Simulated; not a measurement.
Entries from a set of simulations; values are calculated unless marked as measured.

**Electron–phonon scattering in LuAs (Fm-3m)**

It takes space group Fm-3m (No. 225, cubic). Conventional cell: a = 5.610 Å, b = 5.610 Å, c = 5.610 Å, α = 90.00°, β = 90.00°, γ = 90.00°. Lu has 6 As at 2.80 Å nearest. Nearest to As lie 6 Lu at 2.80 Å. Farther neighbours are not listed.

```yaml
method: DFT PBEsol, scalar-relativistic, plane waves, PAW
program: unnamed code
settings_of_one_run: cutoff 420 eV, 12×12×12 k-mesh, Methfessel-Paxton occupations, smearing width 0.2 eV, 16×16×16 scattering mesh, 4×4×4 q-mesh
cost: 8 runs, 28 min in all on 4 threads of Arm Neoverse V1, shared host (the runs of this entry)
notes: The resistivity is not converged: the component that moves most changes by 23 % between the two finest meshes at 300 K. In the run quoted no mode is imaginary at the wavevectors of the 4×4×4 mesh; wavevectors off that mesh are interpolated. Only scattering by harmonic phonons counts; impurities, grain boundaries and thermal expansion are left out.
run: PBEsol, q 4×4×4, k 12×12×12, scattering 16×16×16
coupling_constant_lambda: 0.118
log_mean_phonon_energy_omega_log: 18.1 meV
states_at_the_fermi_level: 0.118 states/eV/spin/cell
resistivity_at_300_k: 17.3 μΩ cm
drude_plasma_energy: 2.88 eV
resistivity_times_mean_free_path: 46.8 × 10⁻¹⁶ Ω m²
change_between_its_two_finest_scattering_meshes: λ 5 %, resistivity at 300 K 23 %
time_of_that_run: 19 min
```

On the last rung that gave a resistivity at the base settings (q 4×4×4, k 12×12×12, scattering 16×16×16), LuAs (Fm-3m) has λ = 0.12 and a phonon-limited resistivity of 17.3 μΩ cm at 300 K.

[Logs are printed without paths, hosts, clocks, repeated set-up lines and the standing remarks that a program may print on its own settings, such as how far it seeks lower states.]

[Hosts, paths, dates, database ids (printed as entryN), source tags and the programs' standing remarks are cut or masked in the printed files.]
